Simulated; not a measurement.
# A hole started on a pair of O atoms pulled together in Al2O3 (R-3c), part 3 of 3

Question: is an added hole in Al2O3 (R-3c) a free carrier or a small polaron? The trial puts it on a pair of O atoms pulled together. The model is a cell of 80 host atoms; several levels of theory are compared, with their cost.

Plane-wave PAW DFT, PBE+U; relaxation of all atoms of a supercell at fixed charge in a uniform background.

So far. Step 7 (Relaxing again with PBE+U (7 eV)): From the single point at the end of this step. Largest moments: 0.78 μB on O80, 0.02 μB on O58 and 0.02 μB on O77. The sizes of the moments in the atoms' spheres add to about 0.9 μB, shared by 1.2 atoms in effect, 99 % of it within 3.2 Å of the largest: the carrier is localised at or next to the trial site. Step 7 (Relaxing again with PBE+U (7 eV)): The energy against the free carrier goes from -1.37 eV (PBE+U (8 eV)) to -1.01 eV, and the gap from 8.37 to 8.03 eV.

## 8. Relaxing again with PBE+U (4 eV)

U goes from 7.0 to 4.0 eV, from the same distorted start, to see how the trapping follows it. The final points of this step sample one point at (¼, ¼, ¼), those of the first the zone centre alone.

qp1_M1_trap.U4relax/input.yaml reads:

```yaml
crystal:
  lattice:
    - [4.80856007, 2.77622345, 8.74991451]
    - [-4.80856007, 2.77622345, 8.74991451]
    - [0.0, -5.5524469, 8.74991451]
  atoms:
    - { symbol: Al, position: [0.323938, 0.323938, 0.323938] }
    - { symbol: Al, position: [0.426062, 0.426062, 0.426062] }
[... 13 atom lines left out ...]
    - { symbol: O, position: [0.471918, 0.125, 0.778082] }
[... 24 atom lines left out ...]
    - { symbol: Al, position: [0.823938, 0.323938, 0.323938] }
[... 7 atom lines left out ...]
    - { symbol: O, position: [0.636941, 0.254254, 0.483804], spin: 0.5 }
[... 3 atom lines left out ...]
    - { symbol: Al, position: [0.573938, 0.073938, 0.573938] }
    - { symbol: Al, position: [0.676062, 0.176062, 0.676062] }
[... 25 atom lines left out ...]
    - { symbol: O, position: [0.766141, 0.995746, 0.613113], spin: 0.5 }
  host:
    repeats: [2, 2, 2]
    atoms:
      - { symbol: Al, position: [0.647875, 0.647875, 0.647875] }
      - { symbol: Al, position: [0.852125, 0.852125, 0.852125] }
      # ... 8 more atoms of the perfect host
total_charge: 1
basis:
  ecutwfc: 420
  xc_grid: 2
hamiltonian:
  xc: pbe
  hubbard: { sites: [{ species: O, l: p, u_eff: 4.0 }] }
kpoints:
  mp_grid: { grid: [1, 1, 1] }
magnetization:
  spin_polarized: true
  initial_magnetization: 1
  spin_locking: { lock_magnetization: hard }
scf:
  occupations: { method: fixed }
  max_iter: 60
output:
  forces: true
  charged_corrections:
    epsilon: [3.3, 3.3, 3.26]
    static_epsilon: [9.72, 9.72, 11.81]
    defect_position: [0.701541, 0.125, 0.548459]
relax:
  f_tol: 0.02
  max_steps: 60
  random_displacement: { amplitude: 0.02, seed: 305 }
checkpoint:
  write: "../qp1_M1_trap.U4relax.run"
  compress: false
  write_wavefunctions: true
  write_every: 100000
```

Launch:

```
dft run input.yaml --threads 8 --pin off --max-ram 17899MiB --backend cpu --events-out ev --progress --plain --runs-dir out
```

The job ended after 33 s (8 threads of Arm Neoverse V2, shared host; peak memory 1.5 GiB).

The relaxation took 5 steps and gained 1.13 eV from the distorted start.

From the single point at the end of this step. The sizes of the moments in the atoms' spheres add to about 1.0 μB, shared by more than 30 atoms in effect: the carrier has spread out.

No level is given here: the program refused to align this charged cell with the host.

## 9. Relaxing again with PBE

As a control, the same structure relaxes without exact exchange or U. The start is the structure of PBE+U (8 eV).

qp1_M1_trap.semirelax/input.yaml reads:

```yaml
crystal:
  checkpoint: "../qp1_M1_trap.U8relax.run"
  host: checkpoint
total_charge: 1
basis:
  ecutwfc: 420
  xc_grid: 2
hamiltonian:
  xc: pbe
kpoints:
  mp_grid: { grid: [1, 1, 1] }
magnetization:
  spin_polarized: true
  initial_magnetization: 1
  spin_locking: { lock_magnetization: hard }
scf:
  occupations: { method: fermi_dirac, width: 0.01 }
  max_iter: 60
output:
  forces: true
  charged_corrections:
    epsilon: [3.3, 3.3, 3.26]
    static_epsilon: [9.72, 9.72, 11.81]
    defect_position: [0.701541, 0.125, 0.548459]
relax:
  f_tol: 0.02
  max_steps: 60
  escape_saddle: false
checkpoint:
  write: "../qp1_M1_trap.semirelax.run"
  compress: false
  write_wavefunctions: true
  write_every: 100000
```

Wall time 30 s (8 threads); peak memory 1.5 GiB; 3.7 min of CPU time.

The relaxation took 5 steps and gained 0.67 eV.

From the single point at the end of this step. The sizes of the moments in the atoms' spheres add to about 0.9 μB, shared by more than 30 atoms in effect: the carrier has spread out.

No level is given here: the program refused to align this charged cell with the host.

## 10. Relaxing again with r2SCAN

The relaxed structure is now handed to a plain semilocal functional and relaxed again, to see what is left without exact exchange or U. The start is the structure of PBE+U (8 eV).

qp1_M1_trap.scanrelax/input.yaml, as its differences from qp1_M1_trap.semirelax/input.yaml of step 9:

```diff
@@ -5,6 +5,6 @@
 basis:
-  ecutwfc: 420
+  ecutwfc: 500
   xc_grid: 2
 hamiltonian:
-  xc: pbe
+  xc: r2scan
 kpoints:
@@ -29,3 +29,3 @@
 checkpoint:
-  write: "../qp1_M1_trap.semirelax.run"
+  write: "../qp1_M1_trap.scanrelax.run"
   compress: false
```

Wall time 78 s (8 threads); peak memory 2.1 GiB; 9.8 min of CPU time.

The relaxation took 6 steps and gained 0.48 eV.

From the single point at the end of this step. The sizes of the moments in the atoms' spheres add to about 1.0 μB, shared by more than 30 atoms in effect: the carrier has spread out.

No level is given here: the program refused to align this charged cell with the host.

## 11. All levels of theory side by side

```tsv
level of theory	atoms	k-points	gap (eV)	atoms that share the moment	localised	energy against the free hole (eV)	Koopmans miss (eV)	time for the trial state
PBE+U (8 eV)	relaxed	the zone centre alone	8.37	1.2	yes	-1.37	0.62	1.9 min
PBE+U (7 eV)	relaxed	the zone centre alone	8.03	1.2	yes	-1.01	0.27	2.4 min
PBE+U (4 eV)	relaxed	one point at (¼, ¼, ¼)	-	more than 30	no	-	-	73 s
PBE	relaxed	the zone centre alone	-	more than 30	no	-	-	37 s
r2SCAN	relaxed	the zone centre alone	-	more than 30	no	-	-	91 s
```

## 12. Results

```json
{
 "carrier localised (PBE+U (8 eV))": "yes",
 "carrier localised (PBE+U (7 eV))": "yes",
 "carrier localised (PBE+U (4 eV))": "no",
 "carrier localised (PBE)": "no",
 "carrier localised (r2SCAN)": "no",
 "energy of the hole against its band edge (PBE+U (8 eV))": "-1.37 eV",
 "energy of the hole against its band edge (PBE+U (7 eV))": "-1.01 eV"
}
```

With PBE+U (7 eV) the hole is localised, mostly on O80, and lies 1.01 eV below the free carrier: a stable small polaron at this level. The pair of the trial did not stay bound. Among the unlike neighbours of O80, the distance changes most, or as much as any, to Al54, from 2.00 to 2.30 Å (PBE+U (8 eV)). The answer hangs on the method: localised after relaxing with PBE+U (8 eV) and PBE+U (7 eV), spread with PBE+U (4 eV), PBE and r2SCAN. Semilocal functionals favour spread carriers, so their answer alone decides nothing. The Koopmans misses (0.62 eV with PBE+U (8 eV) and 0.27 eV with PBE+U (7 eV)) allow no firm verdict on self-interaction, since a miss is smaller than the correction that enters it. U acts on all atoms of that kind, so it also moves the host's gap, from 8.03 to 8.37 eV over the rows with a level. The point with the carrier in the undistorted cell ran without the search for lower states. The rows differ in their k-points too, so differences between them mix the functional with the sampling. One trial site was relaxed, so another site or form can lie lower. Limits: sampling at the zone centre alone can move energies of charged and open-shell states by tenths of an eV or more in cells of this size; gap and trapping depend on the U chosen (O p 7.0 eV).

[Logs are printed without paths, hosts, clocks, repeated set-up lines and the standing remarks that a program may print on its own settings, such as how far it seeks lower states.]

[Hosts, paths, dates, database ids (printed as entryN), source tags and the programs' standing remarks are cut or masked in the printed files.]

[For some hosts the program warned that the k-mesh of the response run may be too coarse for force constants and the static dielectric constant; such warnings are not shown here.]
